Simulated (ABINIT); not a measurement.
# How the form of the self-energy moves the gap of CsCu2I3 (Cmcm)

Wanted: the gap of CsCu2I3 (Cmcm) under several approximations, with cost.

Calculated with ABINIT 10.8.3; LDA and many-body steps on it, plane waves.

## 1. Starting point

It takes space group Cmcm (No. 63, orthorhombic). The conventional cell has a = 10.548 Å, b = 13.172 Å, c = 6.097 Å, α = 90.00°, β = 90.00°, γ = 90.00°. Cs has 10 I at 3.88 to 4.47 Å nearest. Nearest to Cu lie 4 I at 2.60 to 2.70 Å. Nearest to I lie 4 Cu at 2.70 Å and 2 Cs at 4.09 Å. Nearest to I lie 2 Cu at 2.60 Å and 4 Cs at 3.88 to 4.47 Å. Farther neighbours and most contacts between anions are not listed.

The cell and positions come from the Crystallography Open Database and are kept as given unless a step says otherwise. Spin-orbit coupling is left out unless a step names it.

## 2. Empty states on the mesh, 2×2×2 mesh, 332 bands

This step: ABINIT 10.8.3; DFT, LDA, plane waves, norm-conserving pseudopotentials.

The sums over transitions need many empty states on a uniform mesh; this step solves for them.

The input, run.abi:

```
acell 3*1.0 Angstrom
rprim 
  5.273950000000 -6.586250000000 0.000000000000
  5.273950000000 6.586250000000 0.000000000000
  0.000000000000 0.000000000000 6.097180000000
ntypat 3
znucl 55 29 53
natom 12
typat 1 1 2 2 2 2 3 3 3 3 3 3
xred 
  0.327800000000 0.672200000000 0.250000000000
  0.672200000000 0.327800000000 0.750000000000
  0.851000000000 0.851000000000 0.000000000000
  0.149000000000 0.149000000000 0.500000000000
  0.149000000000 0.149000000000 0.000000000000
  0.851000000000 0.851000000000 0.500000000000
  0.879600000000 0.120400000000 0.250000000000
  0.120400000000 0.879600000000 0.750000000000
  0.836000000000 0.598000000000 0.250000000000
  0.164000000000 0.402000000000 0.750000000000
  0.598000000000 0.836000000000 0.750000000000
  0.402000000000 0.164000000000 0.250000000000
pp_dirpath "pseudos"
pseudos "Cs.upf, Cu.upf, I.upf"
ecut 38
ngkpt 2 2 2
nshiftk 1
shiftk 0 0 0
kptopt 1
chksymbreak 0
iscf -2
irdden 1
istwfk *1
nband 332
nbdbuf 30
tolwfr 1e-09
nstep 60
prtvol 0
indata_prefix "in"
outdata_prefix "out"
tmpdata_prefix "tmp"
```

Started as:

```bash
> OMP_NUM_THREADS=1 mpirun -n 4 abinit run.abi > log
```

Numbers of over 12 decimals in the logs are rounded to 6 here.

The log of the run:

```text
.Version 10.8.3 of ABINIT. v10.8.2 released Aug 2026.

 Symmetries : space group Cm c m (# 63); Bravais oC (1-face-center ortho.)
[... echo of the input left out ...]
== DATASET  1 ==================================================================
-   mpi_nproc: 4, omp_nthreads: 1 (-1 if OMP is not activated)

--- !DatasetInfo
iteration_state: {dtset: 1, }
dimensions: {natom: 12, nkpt: 6, mband: 332, nsppol: 1, nspinor: 1, nspden: 1, mpw: 32052, }
cutoff_energies: {ecut:  38.0, pawecutdg:  -1.0, }
[...]
1.36112    1.37313    1.37758    1.37769    1.38118    1.38393    1.39912    1.40305
   1.40344    1.40353    1.40796    1.41528    1.41674    1.42207    1.42557    1.43647
   1.43857    1.44519    1.44823    1.45610
 prteigrs : prtvol=0 or 1, do not print more k-points.

== END DATASET(S) ==============================================================
================================================================================

 -outvars: echo values of variables after computation  --------
            nband         332
             nkpt           6
          spgroup          63
 [... the other variables as echoed above ...]

 Calculation completed.
```

Wall time 31 min (4 MPI ranks of Arm Neoverse V1, shared host); peak memory 1.6 GiB.

This step gave:

```
gap                                                           : 1.748 eV
k of the valence top                                          : 0, 0, 0
k of the conduction bottom                                    : 0, 0, 0
least direct gap                                              : 1.748 eV
k points computed                                             : 6
lowest point of the top converged band, above the valence top : 33.27 eV
```

On this mesh the gap is 1.748 eV.

The density comes from a self-consistent run that is not shown.

## 3. Screening, 2×2×2 mesh, 163 bands, screening to 98 eV

The RPA dielectric matrix is built and inverted for each q.

This step: RPA screening on LDA, plane waves, norm-conserving pseudopotentials.

run.abi, as its differences from that of step 2:

```diff
@@ -30,10 +30,11 @@
 chksymbreak 0
-iscf -2
-irdden 1
 istwfk *1
-nband 332
-nbdbuf 30
-tolwfr 1e-09
-nstep 60
-prtvol 0
+occopt 1
+irdwfk 1
+optdriver 3
+nband 163
+ecuteps 3.6
+inclvkb 2
+awtr 1
+symchi 1
 indata_prefix "in"
```

The log of the run:

```text
.Version 10.8.3 of ABINIT. v10.8.2 released Aug 2026.

 Symmetries : space group Cm c m (# 63); Bravais oC (1-face-center ortho.)
[... echo of the input left out ...]
== DATASET  1 ==================================================================
-   mpi_nproc: 4, omp_nthreads: 1 (-1 if OMP is not activated)

--- !DatasetInfo
iteration_state: {dtset: 1, }
dimensions: {natom: 12, nkpt: 6, mband: 163, nsppol: 1, nspinor: 1, nspden: 1, mpw: 32052, }
cutoff_energies: {ecut:  38.0, pawecutdg:  -1.0, }
electrons: {nelect:   1.36000000E+02, charge:   0.00000000E+00, occopt:   1.00000000E+00, tsmear:   1.00000000E-02, }

 SCREENING: Calculation of the susceptibility and dielectric matrices

 Based on a program developped by R.W. Godby, V. Olevano, G. Onida, and L. Reining.
 Incorporated in ABINIT by V. Olevano, G.-M. Rignanese, and M. Torrent.
.Using double precision arithmetic ; gwpc =  8

[... cell and pseudopotentials left out ...]
--------------------------------------------------------------------------------

 ==== K-mesh for the wavefunctions ====
 Number of points in the irreducible wedge :     6
[... list of points left out ...]
 Together with  8 symmetry operations and time-reversal symmetry
 yields     8 points in the full Brillouin Zone.

 ==== Q-mesh for the screening function ====
 Number of points in the irreducible wedge :     6
[... list of points left out ...]
 Together with  8 symmetry operations and time-reversal symmetry
 yields     8 points in the full Brillouin Zone.

 setmesh: FFT mesh size selected  =    64x   64x   48
          total number of points  =       196608

 vcoul_init : cutoff-mode = AUXILIARY_FUNCTION
 q-points for optical limit:   1
     1)      0.000010    0.000020    0.000030

- screening: taking advantage of time-reversal symmetry
- Maximum band index for partially occupied states nbvw = 68
- Remaining bands to be divided among processors   nbcw = 95
- Number of bands treated by each node ~23

 Number of electrons calculated from density =  136.0000; Expected =  136.0000
 average of density, n =  0.047578
 r_s =    1.7120
 omega_plasma =   21.0407 [eV]

 calculating chi0 at frequencies [eV] :
  1    0.000000E+00    0.000000E+00
  2    0.000000E+00    2.104070E+01

--------------------------------------------------------------------------------
  q-point number  1        q = ( 0.000000, 0.000000, 0.000000) [r.l.u.]
--------------------------------------------------------------------------------
[... chi0 elements left out ...]
 For q-point:  0.000010 0.000020 0.000030
  dielectric constant =   4.7973
  dielectric constant without local fields =   5.5746

  Average fulfillment of the sum rule on Im[epsilon] for q-point    1 :     32.74  [%]
[... wings left out ...]
  q-point number  2        q = ( 0.500000, 0.000000, 0.000000) [r.l.u.]
--------------------------------------------------------------------------------
[... chi0 elements left out ...]
  Average fulfillment of the sum rule on Im[epsilon] for q-point    2 :     38.81  [%]

 [... 4 further q-points ...]
```

Wall time 16 min (4 MPI ranks); peak memory 11 GiB; 65 min of CPU time.

This step gave:

```yaml
eps_infinity_with_local_fields_on_this_mesh_along_the_program_s_q_direction: 4.797
the_same_without_local_fields: 5.575
plasma_frequency: 21.04 eV
plane_waves_in_the_screening_matrix: 923
```

Local fields lower ε∞ by 14 %. On a Γ-centred mesh this coarse the value itself is usually too large, while a short band sum pulls it down.

## 4. G0W0, Godby-Needs plasmon pole

The self-energy is evaluated for the states that the input lists, and the levels follow from it, in one-shot runs by the linearised quasiparticle equation.

This step: G0W0 on LDA, plane waves, norm-conserving pseudopotentials.

run.abi, as its differences from that of step 3:

```diff
@@ -33,8 +33,15 @@
 irdwfk 1
-optdriver 3
+optdriver 4
 nband 163
+gwcalctyp 0
+ecutsigx 38
+symsigma 1
+nkptgw 1
+kptgw 
+  0.0000000000 0.0000000000 0.0000000000
+bdgw 
+  67 70
 ecuteps 3.6
-inclvkb 2
-awtr 1
-symchi 1
+irdscr 1
+ppmodel 1
 indata_prefix "in"
```

The log of the run:

```text
.Version 10.8.3 of ABINIT. v10.8.2 released Aug 2026.

 Symmetries : space group Cm c m (# 63); Bravais oC (1-face-center ortho.)
[... echo of the input left out ...]
== DATASET  1 ==================================================================
-   mpi_nproc: 4, omp_nthreads: 1 (-1 if OMP is not activated)

--- !DatasetInfo
iteration_state: {dtset: 1, }
dimensions: {natom: 12, nkpt: 6, mband: 163, nsppol: 1, nspinor: 1, nspden: 1, mpw: 32052, }
cutoff_energies: {ecut:  38.0, pawecutdg:  -1.0, }
electrons: {nelect:   1.36000000E+02, charge:   0.00000000E+00, occopt:   1.00000000E+00, tsmear:   1.00000000E-02, }

 SIGMA: Calculation of the GW corrections

 Based on a program developped by R.W. Godby, V. Olevano, G. Onida, and L. Reining.
 Incorporated in ABINIT by V. Olevano, G.-M. Rignanese, and M. Torrent.
.Using double precision arithmetic ; gwpc =  8

[... cell and pseudopotentials left out ...]
--------------------------------------------------------------------------------

 ==== K-mesh for the wavefunctions ====
 Number of points in the irreducible wedge :     6
[... list of points left out ...]
 Together with  8 symmetry operations and time-reversal symmetry
 yields     8 points in the full Brillouin Zone.

 ==== Q-mesh for screening function ====
 Number of points in the irreducible wedge :     6
[... list of points left out ...]
 Together with  8 symmetry operations and time-reversal symmetry
 yields     8 points in the full Brillouin Zone.

 vcoul_init : cutoff-mode = AUXILIARY_FUNCTION
 q-points for optical limit:   1
     1)      0.000010    0.000020    0.000030
 setmesh: FFT mesh size selected  =    90x   90x   64
          total number of points  =       518400

 Number of electrons calculated from density =  136.0000; Expected =  136.0000
 average of density, n =  0.047578
 r_s =    1.7120
 omega_plasma =   21.0407 [eV]

 === KS Band Gaps ===
  >>>> For spin  1
   Minimum direct gap =   1.7480 [eV], located at k-point      :   0.0000  0.0000  0.0000
   Fundamental gap    =   1.7480 [eV], Top of valence bands at :   0.0000  0.0000  0.0000
                                       Bottom of conduction at :   0.0000  0.0000  0.0000
 SIGMA fundamental parameters:
 PLASMON POLE MODEL  1
 number of plane-waves for SigmaX                31935
 number of plane-waves for SigmaC and W            923
 number of plane-waves for wavefunctions         31935
 number of bands                                   163
 number of independent spin polarizations            1
 number of spinorial components                      1
 number of k-points in IBZ                           6
 number of q-points in IBZ                           6
 number of symmetry operations                       8
 number of k-points in BZ                            8
 number of q-points in BZ                            8
 number of frequencies for dSigma/dE                 9
 frequency step for dSigma/dE [eV]                0.25
 number of omega for Sigma on real axis              0
 max omega for Sigma on real axis  [eV]           0.00
 zcut for avoiding poles [eV]                     0.10

 EPSILON^-1 parameters (SCR file):
 dimension of the eps^-1 matrix on file            923
 dimension of the eps^-1 matrix used               923
 number of plane-waves for wavefunctions         31935
 number of bands                                   163
 number of q-points in IBZ                           6
 number of frequencies                               2
 number of real frequencies                          1
 number of imag frequencies                          1

 matrix elements of self-energy operator (all in [eV])

 Perturbative Calculation

--- !SelfEnergy_ee
iteration_state: {dtset: 1, }
kpoint     : [   0.000,    0.000,    0.000, ]
spin       : 1
KS_gap     :    1.748
QP_gap     :    3.390
Delta_QP_KS:    1.642
data: !SigmaeeData |
     Band     E0 <VxcDFT>   SigX SigC(E0)      Z dSigC/dE  Sig(E)    E-E0       E
       67   2.599 -23.043 -28.383   4.999   0.734  -0.362 -23.293  -0.250   2.349
       68   2.788 -22.685 -27.770   4.829   0.739  -0.353 -22.874  -0.189   2.599
       69   4.536  -8.974  -4.707  -2.521   0.832  -0.201  -7.521   1.453   5.989
       70   5.669 -10.077  -6.407  -2.196   0.826  -0.211  -8.860   1.217   6.885

== END DATASET(S) ==============================================================
================================================================================

 -outvars: echo values of variables after computation  --------
           etotal      0.0000000000E+00
            nband         163
             nkpt           6
          spgroup          63
 [... the other variables as echoed above ...]

 Calculation completed.
```

Wall time 53 s (4 MPI ranks); peak memory 5.9 GiB; 3.5 min of CPU time.

Numbers from this step:

| Property | Result |
| --- | --- |
| G0W0 gap on the points computed | 3.390 eV |
| starting gap on the mesh | 1.748 eV |
| k of the valence top | 0, 0, 0 |
| k of the conduction bottom | 0, 0, 0 |
| Z at the valence top | 0.739 |
| Z at the conduction bottom | 0.832 |
| least direct G0W0 gap on the computed points | 3.390 eV |

The gap on the mesh goes from 1.75 eV to 3.39 eV, a correction of +1.64 eV.

## 5. G0W0, Engel-Farid plasmon pole

run.abi, as its differences from that of step 4:

```diff
@@ -45,3 +45,3 @@
 irdscr 1
-ppmodel 1
+ppmodel 4
 indata_prefix "in"
```

The log of the run:

```text
.Version 10.8.3 of ABINIT. v10.8.2 released Aug 2026.

 Symmetries : space group Cm c m (# 63); Bravais oC (1-face-center ortho.)
[... echo of the input left out ...]
== DATASET  1 ==================================================================
-   mpi_nproc: 4, omp_nthreads: 1 (-1 if OMP is not activated)

--- !DatasetInfo
iteration_state: {dtset: 1, }
dimensions: {natom: 12, nkpt: 6, mband: 163, nsppol: 1, nspinor: 1, nspden: 1, mpw: 32052, }
cutoff_energies: {ecut:  38.0, pawecutdg:  -1.0, }
electrons: {nelect:   1.36000000E+02, charge:   0.00000000E+00, occopt:   1.00000000E+00, tsmear:   1.00000000E-02, }

 SIGMA: Calculation of the GW corrections

 Based on a program developped by R.W. Godby, V. Olevano, G. Onida, and L. Reining.
 Incorporated in ABINIT by V. Olevano, G.-M. Rignanese, and M. Torrent.
.Using double precision arithmetic ; gwpc =  8

[... cell and pseudopotentials left out ...]
--------------------------------------------------------------------------------

 ==== K-mesh for the wavefunctions ====
 Number of points in the irreducible wedge :     6
[... list of points left out ...]
 Together with  8 symmetry operations and time-reversal symmetry
 yields     8 points in the full Brillouin Zone.

 ==== Q-mesh for screening function ====
 Number of points in the irreducible wedge :     6
[... list of points left out ...]
 Together with  8 symmetry operations and time-reversal symmetry
 yields     8 points in the full Brillouin Zone.

 vcoul_init : cutoff-mode = AUXILIARY_FUNCTION
 q-points for optical limit:   1
     1)      0.000010    0.000020    0.000030
 setmesh: FFT mesh size selected  =    90x   90x   64
          total number of points  =       518400

 Number of electrons calculated from density =  136.0000; Expected =  136.0000
[...]
number of k-points in IBZ                           6
 number of q-points in IBZ                           6
 number of symmetry operations                       8
 number of k-points in BZ                            8
 number of q-points in BZ                            8
 number of frequencies for dSigma/dE                 9
 frequency step for dSigma/dE [eV]                0.25
 number of omega for Sigma on real axis              0
 max omega for Sigma on real axis  [eV]           0.00
 zcut for avoiding poles [eV]                     0.10

 EPSILON^-1 parameters (SCR file):
 dimension of the eps^-1 matrix on file            923
 dimension of the eps^-1 matrix used               923
 number of plane-waves for wavefunctions         31935
 number of bands                                   163
 number of q-points in IBZ                           6
 number of frequencies                               2
 number of real frequencies                          1
 number of imag frequencies                          1

 matrix elements of self-energy operator (all in [eV])

 Perturbative Calculation

--- !SelfEnergy_ee
iteration_state: {dtset: 1, }
kpoint     : [   0.000,    0.000,    0.000, ]
spin       : 1
KS_gap     :    1.748
QP_gap     :    3.297
Delta_QP_KS:    1.549
data: !SigmaeeData |
     Band     E0 <VxcDFT>   SigX SigC(E0)      Z dSigC/dE  Sig(E)    E-E0       E
       67   2.599 -23.043 -28.383   5.099   0.781  -0.280 -23.232  -0.189   2.410
       68   2.788 -22.685 -27.770   4.941   0.785  -0.274 -22.798  -0.113   2.676
       69   4.536  -8.974  -4.707  -2.572   0.848  -0.180  -7.538   1.436   5.972
       70   5.669 -10.077  -6.407  -2.188   0.843  -0.186  -8.828   1.248   6.917

== END DATASET(S) ==============================================================
================================================================================

 -outvars: echo values of variables after computation  --------
           etotal      0.0000000000E+00
            nband         163
             nkpt           6
          spgroup          63
 [... the other variables as echoed above ...]

 Calculation completed.
```

Run time: 66 s. Hardware: 4 MPI ranks; peak memory 5.3 GiB.

Numbers from this step:

```yaml
g0w0_gap_on_the_points_computed: 3.296 eV
starting_gap_on_the_mesh: 1.748 eV
k_of_the_valence_top: 0, 0, 0
k_of_the_conduction_bottom: 0, 0, 0
z_at_the_valence_top: 0.785
z_at_the_conduction_bottom: 0.848
least_direct_g0w0_gap_on_the_computed_points: 3.296 eV
```

Against G0W0 in ABINIT (2×2×2 mesh, 163 bands, screening to 98 eV, Godby-Needs plasmon pole), the gap moves by −0.094 eV.

[end of part 1 of 2]

[Paths, hosts, dates, memory and timing lines, banners, echoed tables and standing remarks are left out of the program output.]

[Logs are printed without paths, hosts, clocks, repeated set-up lines and the standing remarks that a program may print on its own settings, such as how far it seeks lower states.]

[Runs of the session that timed out or met a known fault of the program may be left out.]

[Hosts, paths, dates, database ids (printed as entryN), source tags and the programs' standing remarks are cut or masked in the printed files.]

[G0W0 gaps are taken among the corrected bands and points alone; a level outside them can change the order at an edge.]

[Where the unnamed code stands beside ABINIT at settings called matched, ABINIT's density can come from a denser mesh and the files from another edition; pairs whose starting gaps differed by over 0.03 eV were left out, so agreement reads better than it is.]
